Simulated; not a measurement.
# Electron–phonon scattering in Te2Pd (P-3m1)

The plan: relax Te2Pd (P-3m1), check its phonons, and, if the lattice is stable, compute its Eliashberg function and ρ(T).

Method: DFT PBEsol, scalar-relativistic, plane waves, PAW; PAW set soft_1.

**Measured values to reproduce.**

For PdTe2 (modified Bridgman single crystal, RRR about 75), “Heat capacity evidence for conventional superconductivity in the Type-II Dirac semi-metal PdTe2” (2018, arxiv:1801.03288) gives, by electrical transport: in-plane resistivity at 300 K (in ab-plane, zero field) 70 μΩ cm.

For PdTe2 (pristine single crystal), “Anomalous charge transport of superconducting CuxPdTe2 under high pressure” (2021, arxiv:2106.05613) gives, by relaxation calorimetry: Sommerfeld coefficient γ (electronic specific heat coefficient from linear fit of Cp/T vs T^2) 5.46 ± 0.07 mJ/(mol K²).

**1. The structure**

Symmetry: P-3m1, No. 164, trigonal system. Conventional cell: a = 4.037 Å, b = 4.037 Å, c = 5.126 Å, α = 90.00°, β = 90.00°, γ = 120.00°. Nearest to Te lie 3 Pd at 2.66 Å. Pd has 6 Te at 2.66 Å nearest. Farther neighbours and most contacts between anions are not listed.

Structure file:

```cif
data_structure
_symmetry_space_group_name_H-M 'P 1'
_symmetry_Int_Tables_number 1
_cell_length_a 4.0365
_cell_length_b 4.0365
_cell_length_c 5.1262
_cell_angle_alpha 90.000
_cell_angle_beta 90.000
_cell_angle_gamma 120.000
_cell_volume 72.33
loop_
_atom_site_label
_atom_site_type_symbol
_atom_site_fract_x
_atom_site_fract_y
_atom_site_fract_z
_atom_site_occupancy
Te1 Te 0.33333 0.66667 0.25000 1
Te2 Te 0.66667 0.33333 0.75000 1
Pd3 Pd 0.00000 0.00000 0.00000 1
```

**2. Rough relaxation**

The start is far from rest, so a relaxation with loose thresholds does the first part.

input.yaml

```yaml
crystal:
  lattice:
    - [4.0365, 0.0, 0.0]
    - [-2.01825, 3.4957115424, 0.0]
    - [0.0, 0.0, 5.1262]
  atoms:
    - { symbol: Te, position: [0.3333333333, 0.6666666667, 0.25] }
    - { symbol: Te, position: [0.6666666667, 0.3333333333, 0.75] }
    - { symbol: Pd, position: [0.0, 0.0, 0.0] }
kpoints:
  mp_grid: { grid: [6, 6, 4] }
hamiltonian:
  xc: pbesol
  pseudopotentials: { kind: paw, paw: { folder: soft_1 }, xc_functional: pbe }
scf:
  occupations: { method: gaussian, width: 0.1 }
output:
  forces: true
  stress: true
  eigenvalues: true
relax:
  adjacent_minimum: "off"
  f_tol: 0.05
  max_steps: 80
  cell: { stress_tol: 0.5 }
```

Started as:

```bash
$ dft run input.yaml --threads 16 --pin off --max-ram 92160MiB --backend cuda --events-out ev --progress --plain --runs-dir out --max-vram 78GiB
```

Numbers of over 12 decimals in the logs are rounded to 6 here.

What it wrote:

```text
The last accepted step is kept in <dir> (removed where the run ends without a failure and the disk answers)
Engine: dft, aarch64-unknown-linux-gnu
Pseudopotentials: kind: paw
Pseudopotential: Te, paw, valence charge 16, recommended cutoff 420 eV (normal), soft_1/Te.paw
Pseudopotential: Pd, paw, valence charge 18, recommended cutoff 420 eV (normal), soft_1/Pd.paw
Functional definition: PBEsol
  exchange = pbesol_x
  correlation = pbesol_c
[...]
Crystal: 3 atoms, lattice volume = 72.333 Å³
Basis set: ecut = 420 eV, 1409 PW (Γ), exchange–correlation on 54×54×72 points (8 copies of the dense FFT grid, shifted against one another)
Bands: 30, of which v1, the nominal top of the filled ones, is band 25 counted from 1 (24 counted from 0)
Symmetry: 12 space group operations
Space group: P-3m1 (ITA 164), of the structure as read, at distance tolerance 4.2e-5 Å
k-points: 24 of 144
Non-local potential: Te, projectors of the file, l = 0: 2, l = 1: 2, l = 2: 2, l = 3: 1
Non-local potential: Pd, projectors of the file, l = 0: 2, l = 1: 2, l = 2: 2, l = 3: 1
PAW form: soft (Blöchl's): semilocal exchange-correlation on the pseudo side does not see the compensation charge
PAW frozen core: Te, regenerated for the run's functional, and the local potential with it (the file was generated under x = pbe(κ = 0.804, μ = 0.219515), c = pbe(β = 0.066725))
PAW frozen core: Pd, regenerated for the run's functional, and the local potential with it (the file was generated under x = pbe(κ = 0.804, μ = 0.219515), c = pbe(β = 0.066725))
PAW one-centre angular grid: Te, 590 points (default); XC on 64 Gauss nodes
PAW one-centre angular grid: Pd, 590 points (default); XC on 64 Gauss nodes
Initial density: superposition of atomic densities (chi_scale 0.1, normalization cell, long waves kept (reshape's long-wave potential 0.00 eV rms))
Initial wavefunctions: pseudopotential atomic-orbital guess
[...]
Functional: x = pbesol(κ = 0.804, μ = 0.123457), c = pbesol(β = 0.046)
SCF iter   1: F=—  HF=-20715.255612 eV  |F-HF|=—  |Δ(HF+E_count)|=         —  Δρ=1.69e-1  dr2=3.20e1  ethr=3.10e-3  ⟨swp⟩=8.2  Hψ=3621  notcnv=0
preconditioner: auto → Resta (q_TF=auto, 2.565 Å⁻¹)  ε∞=6.7  [insulator: Δε(μ)=0.298 eV  Ē_g=8.568 eV  σ=0.100 eV  W_gap=0.89  n_scr=22 (ndim 8)  ℏωp=20.5 eV  f_vac=0.010  D(μ)=0.38/eV (n_scr^D=0)  ε∞_Penn≈6.7]
SCF iter   2: F=—  HF=-20711.661122 eV  |F-HF|=—  |Δ(HF+E_count)|=    3.59e0  Δρ=6.11e-2  dr2=4.93e0  ethr=3.10e-3  ⟨swp⟩=3.0  Hψ=1742  notcnv=0  defer=1
[...]
SCF iter   9: F=-20710.948903 eV  HF=-20710.948903 eV  |F-HF|=1.78e-9  |Δ(HF+E_count)|=   3.85e-9  Δρ=3.41e-6  dr2=1.08e-8  ethr=2.00e-10  ⟨swp⟩=4.2  Hψ=2301  notcnv=0
SCF 1 converged in 9 iterations: F = -20710.948903 eV  dr2 = 1.08e-8
  greatest PAW one-centre occupation: 0.999 electrons in one spin orbital (limit 2), on the Pd atom at site 2 (counted from 0), in its partial waves of l = 0
relax step   1: F+E_penalty+E_count = -20710.94890286 eV  Δ(F+E_penalty+E_count) = +0.000e0 eV  max|allowed force component| = 7.251e-1 eV/Å  Δτ_max = 0.0000 Å  P = +2.350 GPa  Ω = 72.333 Å³  (9 SCF iters, dr2 threshold 1.00e-7 eV, accepted)
[...]
Crystal: 3 atoms, lattice volume = 71.503 Å³
Basis set: ecut = 420 eV, 1397 PW (Γ), exchange–correlation on 54×54×72 points (8 copies of the dense FFT grid, shifted against one another)
[...]
iter 1 solved again at ethr=1.45e-4 eV; its pass at ethr=3.10e-3 eV (dr2=7.23e-2 eV) is discarded
SCF iter   1: F=—  HF=-20710.921944 eV  |F-HF|=—  |Δ(HF+E_count)|=         —  Δρ=1.05e-2  dr2=7.16e-2  ethr=1.45e-4  ⟨swp⟩=1.0  Hψ=3890  notcnv=0
preconditioner: auto → Kerker (q_TF=auto, 2.570 Å⁻¹)  [metal: Δε(μ)=0.053 eV  Ē_g=8.751 eV  σ=0.100 eV  W_gap=0.28  n_scr=22 (ndim 8)  ℏωp=20.6 eV  f_vac=0.002  D(μ)=1.99/eV (n_scr^D=20)]
SCF iter   2: F=—  HF=-20710.914921 eV  |F-HF|=—  |Δ(HF+E_count)|=   7.02e-3  Δρ=4.99e-3  dr2=1.44e-2  ethr=1.43e-4  ⟨swp⟩=1.0  Hψ=720  notcnv=0
[...]
SCF iter   7: F=-20710.914070 eV  HF=-20710.914070 eV  |F-HF|=4.15e-8  |Δ(HF+E_count)|=   1.81e-8  Δρ=6.62e-6  dr2=7.05e-8  ethr=6.00e-10  ⟨swp⟩=7.2  Hψ=3951  notcnv=0
SCF 2 converged in 7 iterations: F = -20710.914070 eV  dr2 = 7.05e-8
relax step   2: F+E_penalty+E_count = -20710.91406981 eV  Δ(F+E_penalty+E_count) = +3.483e-2 eV  max|allowed force component| = 7.379e-1 eV/Å  Δτ_max = 0.1948 Å  P = -2.107 GPa  Ω = 71.503 Å³  energy of the carried Pulay correction = +2.135e-4 eV  (7 SCF iters, dr2 threshold 3.00e-7 eV, rejected (line search))
[...]
Crystal: 3 atoms, lattice volume = 72.030 Å³
[...]
iter 1 solved again at ethr=4.77e-5 eV; its pass at ethr=3.10e-3 eV (dr2=2.39e-2 eV) is discarded
[...]
SCF iter   8: F=-20710.997148 eV  HF=-20710.997148 eV  |F-HF|=1.38e-9  |Δ(HF+E_count)|=   3.79e-9  Δρ=1.30e-6  dr2=2.84e-9  ethr=6.00e-12  ⟨swp⟩=4.1  Hψ=3433  notcnv=0
SCF 3 converged in 8 iterations: F = -20710.997148 eV  dr2 = 2.84e-9
relax step   3: F+E_penalty+E_count = -20710.99714795 eV  Δ(F+E_penalty+E_count) = -4.825e-2 eV  max|allowed force component| = 1.516e-1 eV/Å  Δτ_max = 0.0955 Å  P = -0.595 GPa  Ω = 72.030 Å³  energy of the carried Pulay correction = +7.776e-5 eV  (8 SCF iters, accepted)
[...]
relax step   4: F+E_penalty+E_count = -20711.00047615 eV  Δ(F+E_penalty+E_count) = -3.328e-3 eV  max|allowed force component| = 3.412e-2 eV/Å  Δτ_max = 0.0140 Å  P = -0.021 GPa  Ω = 71.857 Å³  energy of the carried Pulay correction = +1.221e-4 eV  (6 SCF iters, dr2 threshold 3.00e-7 eV, accepted)
[...]
iter 1 solved again at ethr=6.64e-8 eV; its pass at ethr=3.10e-3 eV (dr2=3.32e-5 eV) is discarded
SCF iter   1: F=—  HF=-20711.000085 eV  |F-HF|=—  |Δ(HF+E_count)|=         —  Δρ=1.24e-5  dr2=3.97e-8  ethr=6.64e-8  ⟨swp⟩=4.0  Hψ=5357  notcnv=0
[...]
SCF iter   2: F=—  HF=-20711.000356 eV  |F-HF|=—  |Δ(HF+E_count)|=   2.71e-4  Δρ=6.66e-6  dr2=1.48e-8  ethr=7.94e-11  ⟨swp⟩=2.3  Hψ=1343  notcnv=0
iter 3 did not close the SCF: its close was put off for the readings that it lacked (scf_convergence_deferred on its scf_iter line)
SCF iter   3: F=-20711.000356 eV  HF=-20711.000356 eV  |F-HF|=8.55e-10  |Δ(HF+E_count)|=   6.67e-9  Δρ=1.34e-6  dr2=2.86e-9  ethr=2.97e-11  ⟨swp⟩=2.0  Hψ=1214  notcnv=0
[...]
iter 5 did not close the SCF: its close was put off for the readings that it lacked (scf_convergence_deferred on its scf_iter line)
SCF iter   5: F=-20711.000356 eV  HF=-20711.000356 eV  |F-HF|=7.28e-12  |Δ(HF+E_count)|=  1.16e-10  Δρ=2.48e-7  dr2=8.23e-11  ethr=1.39e-12  ⟨swp⟩=2.9  Hψ=1256  notcnv=0
SCF iter   6: F=-20711.000356 eV  HF=-20711.000356 eV  |F-HF|=0.00e0  |Δ(HF+E_count)|=  5.09e-11  Δρ=6.96e-8  dr2=5.43e-12  ethr=1.00e-12  ⟨swp⟩=3.2  Hψ=2475  notcnv=0
SCF 5 converged in 6 iterations: F = -20711.000356 eV  dr2 = 5.43e-12
relax step   5: F+E_penalty+E_count = -20711.00035552 eV  Δ(F+E_penalty+E_count) = +1.206e-4 eV  max|allowed force component| = 3.410e-2 eV/Å  Δτ_max = 0.0000 Å  P = -0.022 GPa  Ω = 71.857 Å³  stress off target by 8.09e-2 GPa  SCF on the basis re-selected at this cell (its energy is not comparable with the rows above)  (6 SCF iters)
basis re-selected at this cell: Δ(F+E_penalty+E_count) = +1.206e-4 eV, ΔP = -0.000 GPa vs the last step (what re-selecting the basis moved, of the pressure what is left beyond the Pulay correction that the steps carried, after the strain that the cell walked since its last selection, with what the two solves' SCF thresholds leave and, on support functions, any second-order correction that the steps lacked; it is no m [...]
SCF converged after 6 iterations
Free energy (F): -20711.000356 eV
Harris-Foulkes:  -20711.000356 eV  (|F-HF|=0.00e0)
Internal energy: -20710.992444 eV  (E = F + TS)
E sigma→0 (E₀):  -20710.996400 eV
Entropy (-TS):   -0.007912 eV (-2.637 meV/atom)
Fermi energy:    13.033598 eV
--- Per-component energies (eV) ---
  E_band       = -679.548387
  E_kinetic    = 794.863799
  E_local      = -5498.473349  (includes V_loc(G=0)·N_el)
  E_nonlocal   = 507.016190
  E_hartree    = 2556.456147
  E_xc         = -382.672856
  E_vxc        = -381.095108  (∫ρ·V_xc dr)
  E_paw        = -12929.959202  (= ΣΔE_a)
  E_vpaw       = -1214.772604  (= ΣTr[D̂ρ^β])
  E_aug_tail   = 0.000379  (compensation charges beyond the density's cutoff)
  E_ewald      = -5759.275701
  E_core_change = 1.052148  (= ΣΔE_core)
  E_smearing   = -0.007912  (= −TS)
  E_closure    = -0.000000  (closes the sum)
  Σ components = -20711.000356   (vs F -20711.000356, Δ=0.00e0)
--- Forces (eV/Å), atoms counted from 1 ---
  atom   1  Te    -0.00000000    -0.00000000    -0.03410445
  atom   2  Te     0.00000000     0.00000000     0.03410445
  atom   3  Pd     0.00000000     0.00000000     0.00000000
  max |Σ_I F_I| component: 2.31e-18 eV/Å
--- Stress (GPa, compression-positive) ---
        0.007904      -0.000000      -0.000000
        0.000000       0.007904      -0.000000
       -0.000000       0.000000      -0.080881
  P = ⅓ Tr σ = -0.0217 GPa (-0.217 kbar)
--- Band table (eV; the first three rows and the last of 24) ---
  k-point 0: bands = [... 21 lower, 10.6424, 12.9152, 12.9152, 13.6253, 13.6253, 14.9222, 15.9299, 18.1432, ... 1 higher]
  k-point 1: bands = [... 21 lower, 10.7266, 12.3574, 12.3574, 13.6295, 14.3550, 14.3550, 16.4942, 18.8948, ... 1 higher]
  k-point 2: bands = [... 21 lower, 11.0645, 12.0236, 12.0236, 12.1211, 14.9303, 14.9303, 17.6260, 18.4488, ... 1 higher]
  k-point 23: bands = [... 21 lower, 9.3269, 9.7986, 10.3965, 10.3965, 15.5939, 15.5939, 20.2156, 20.2402, ... 1 higher]
--- Relaxed structure (4 steps of the walk, 3 accepted, 1 SCFs on fresh bases) ---
  F+E_penalty+E_count = -20711.00035552 eV   max|allowed force component| = 3.410e-2 eV/Å   (the final SCF, on the basis selected at the relaxed cell)
  cell:  # Å, volume = 71.8572 Å³
    - [4.038497, 0, -2.1106801825463424e-18]
    - [-2.019249, 3.497441, 1.0553400912731698e-18]
    - [-2.6804827825422365e-18, 0, 5.087448]
  atoms:
    - { symbol: Te, position: [0.333333, 0.666667, 0.265895] }
    - { symbol: Te, position: [0.666667, 0.333333, 0.734105] }
    - { symbol: Pd, position: [0, 0, 0] }
```

Wall time 4.5 s (1 × NVIDIA GB200 with 16 threads of Arm Neoverse V2, shared host); peak memory 1.2 GiB.

Relaxation path:

| step | energy less that of the first step (eV) | largest force component (eV/Å) | pressure (GPa) | volume (Å³) |
| --- | --- | --- | --- | --- |
| 1 | 0.0000 | 0.7251 | 2.35 | 72.33 |
| 2 | 0.0348 | 0.7379 | -2.11 | 71.50 |
| 3 | -0.0482 | 0.1516 | -0.60 | 72.03 |
| 4 | -0.0516 | 0.0341 | -0.02 | 71.86 |
| 5* | -0.0515 | 0.0341 | -0.02 | 71.86 |

Relaxation steps marked * repeat the geometry before them on a plane-wave basis chosen anew for their cell, so energy and pressure can jump there. Relaxation step 2 was tried and not accepted.

The run keeps the 12 symmetry operations that it works with, so distortions that break them were not tested.

| conventional cell, symmetrised | before | after | change |
| --- | --- | --- | --- |
| a (Å) | 4.037 | 4.038 | +0.0 % |
| b (Å) | 4.037 | 4.038 | +0.0 % |
| c (Å) | 5.126 | 5.087 | -0.8 % |
| volume (Å³/atom) | 24.11 | 23.95 | -0.7 % |

The atoms that moved most (Å, as changes of fractional coordinates times the final cell):

| atom | dx | dy | dz | length |
| --- | --- | --- | --- | --- |
| Te2 | 0.000 | 0.000 | -0.081 | 0.081 |
| Te1 | 0.000 | 0.000 | 0.081 | 0.081 |

Final coordinates:

```xyz
3
Lattice="4.0385 0.0000 0.0000 -2.0192 3.4974 0.0000 0.0000 0.0000 5.0874" Properties=species:S:1:pos:R:3 pbc="T T T"
Te    0.0000    2.3316    1.3527
Te    2.0192    1.1658    3.7347
Pd    0.0000    0.0000    0.0000
```

This step gave:

| Quantity | Value |
| --- | --- |
| pressure | -0.02169 GPa |
| volume per atom | 23.95 Å³/atom |
| metallic on mesh | yes |
| gap on the k-mesh | 0 eV |

The largest force is now 0.034 eV/Å and the largest stress component 0.081 GPa.

**3. Relaxing cell and atoms**

The structure is brought to rest under this functional.

input.yaml, the sections that differ from step 2:

```yaml
crystal:
  lattice:
    - [4.0384974803, 0.0, 0.0]
    - [-2.0192487402, 3.4974414111, 0.0]
    - [0.0, 0.0, 5.0874478129]
  atoms:
    - { symbol: Te, position: [0.3333333333, 0.6666666667, 0.2658948714] }
    - { symbol: Te, position: [0.6666666667, 0.3333333333, 0.7341051286] }
    - { symbol: Pd, position: [0.0, 0.0, 0.0] }
kpoints:
  mp_grid: { grid: [9, 9, 6] }
relax:
  adjacent_minimum: "off"
  f_tol: 0.005
  max_steps: 80
  cell: { stress_tol: 0.05 }
# hamiltonian, scf, output: as in step 2
```

What it wrote:

```text
[the first part of the log is left out]
  E_paw        = -12929.957860  (= ΣΔE_a)
  E_vpaw       = -1214.772880  (= ΣTr[D̂ρ^β])
  E_aug_tail   = 0.000380  (compensation charges beyond the density's cutoff)
  E_ewald      = -5762.570214
  E_core_change = 1.052148  (= ΣΔE_core)
  E_smearing   = -0.004867  (= −TS)
  E_closure    = 0.000000  (closes the sum)
  Σ components = -20711.014651   (vs F -20711.014651, Δ=0.00e0)
--- Forces (eV/Å), atoms counted from 1 ---
  atom   1  Te     0.00000000     0.00000000    -0.00009307
[...]
P = ⅓ Tr σ = -0.0021 GPa (-0.021 kbar)
--- Band table (eV; the first three rows and the last of 62) ---
[...]
--- Relaxed structure (5 steps of the walk, 5 accepted, 1 SCFs on fresh bases) ---
[...]
cell:  # Å, volume = 71.7989 Å³
    - [4.046980, 2.8928247072939914e-11, -2.1631587934210963e-19]
    - [-2.023490, 3.504787, 4.326317586842284e-19]
    - [-2.725012836160105e-19, 4.719860683428849e-19, 5.062036]
  atoms:
    - { symbol: Te, position: [0.333333, 0.666667, 0.265586] }
    - { symbol: Te, position: [0.666667, 0.333333, 0.734414] }
    - { symbol: Pd, position: [0, 0, 1.1366036172257472e-19] }
```

It took 6.5 s on 1 × NVIDIA GB200 with 16 threads; peak memory 1.1 GiB; 14 s of CPU time.

Relaxation path:

| step | energy less that of the first step (eV) | largest force component (eV/Å) | pressure (GPa) | volume (Å³) |
| --- | --- | --- | --- | --- |
| 1 | 0.0000 | 0.0175 | -0.03 | 71.86 |
| 2 | -0.0001 | 0.0532 | 0.04 | 71.91 |
| 3 | -0.0004 | 0.0097 | 0.12 | 71.63 |
| 4 | -0.0004 | 0.0082 | -0.05 | 71.82 |
| 5 | -0.0004 | 0.0001 | 0.00 | 71.80 |
| 6 | -0.0004 | 0.0001 | 0.00 | 71.80 |

The log counts 1 steps on a newly chosen plane-wave basis, not all of them marked here; energy and pressure can jump at such steps.

| conventional cell, symmetrised | before | after | change |
| --- | --- | --- | --- |
| a (Å) | 4.038 | 4.047 | +0.2 % |
| b (Å) | 4.038 | 4.047 | +0.2 % |
| c (Å) | 5.087 | 5.062 | -0.5 % |
| volume (Å³/atom) | 23.95 | 23.93 | -0.1 % |

Final coordinates:

```
Te Pd
1.0
     4.04698    0.00000    0.00000
    -2.02349    3.50479    0.00000
     0.00000    0.00000    5.06204
Te Pd
2 1
Cartesian
  0.0000 2.3365 1.3444
  2.0235 1.1683 3.7176
  0.0000 0.0000 0.0000
```

This step gave:

```yaml
pressure: -0.002113 GPa
volume_per_atom: 23.93 Å³/atom
```

The largest force is now 9.3e-5 eV/Å and the largest stress component 0.0030 GPa.

**4. Tight relaxation**

No force is left; the cell is relaxed once more with another smearing and tight thresholds.

input.yaml, the sections that differ from step 3:

```yaml
crystal:
  lattice:
    - [4.0469796818, 0.0, 0.0]
    - [-2.0234898409, 3.504787213, 0.0]
    - [0.0, 0.0, 5.0620356232]
  atoms:
    - { symbol: Te, position: [0.3333333333, 0.6666666667, 0.2655857513] }
    - { symbol: Te, position: [0.6666666667, 0.3333333333, 0.7344142487] }
    - { symbol: Pd, position: [0.0, 0.0, 0.0] }
scf:
  occupations: { method: methfessel_paxton, width: 0.2 }
relax:
  adjacent_minimum: "off"
  f_tol: 0.001
  max_steps: 60
  cell: { stress_tol: 0.01 }
# kpoints, hamiltonian, output: as in step 3
```

What it wrote:

```text
[the first part of the log is left out]
  E_paw        = -12929.960313  (= ΣΔE_a)
  E_vpaw       = -1214.777759  (= ΣTr[D̂ρ^β])
  E_aug_tail   = 0.000380  (compensation charges beyond the density's cutoff)
  E_ewald      = -5763.600356
  E_core_change = 1.052148  (= ΣΔE_core)
  E_smearing   = 0.003917  (= −TS)
  E_closure    = -0.000000  (closes the sum)
  Σ components = -20711.010901   (vs F -20711.010901, Δ=0.00e0)
--- Forces (eV/Å), atoms counted from 1 ---
  atom   1  Te    -0.00000000    -0.00000000    -0.00072270
[...]
-0.000000       0.002615       0.000000
       -0.000000       0.000000       0.003132
  P = ⅓ Tr σ = 0.0028 GPa (0.028 kbar)
--- Band table (eV; the first three rows and the last of 62) ---
[...]
--- Relaxed structure (4 steps of the walk, 3 accepted, 1 SCFs on fresh bases) ---
[...]
cell:  # Å, volume = 71.7749 Å³
    - [4.047198, 0, 0]
    - [-2.023599, 3.504977, 0]
    - [0, 0, 5.059797]
  atoms:
    - { symbol: Te, position: [0.333333, 0.666667, 0.265628] }
    - { symbol: Te, position: [0.666667, 0.333333, 0.734372] }
    - { symbol: Pd, position: [0, 0, 0.0] }
```

The job ended after 5.1 s (1 × NVIDIA GB200 with 16 threads; peak memory 1.1 GiB; 12 s of CPU time).

Little changed from the start: no atom moved by 0.005 Å and no cell edge by 0.1 %.

Numbers from this step:

| Property | Result |
| --- | --- |
| pressure | 0.002787 GPa |
| volume per atom | 23.92 Å³/atom |

The largest force is now 7.2e-4 eV/Å and the largest stress component 0.0031 GPa, small enough for phonons.

(Part 1 of 3 ends here.)

[Logs are printed without paths, hosts, clocks, repeated set-up lines and the standing remarks that a program may print on its own settings, such as how far it seeks lower states.]

[Hosts, paths, dates, database ids (printed as entryN), source tags and the programs' standing remarks are cut or masked in the printed files.]
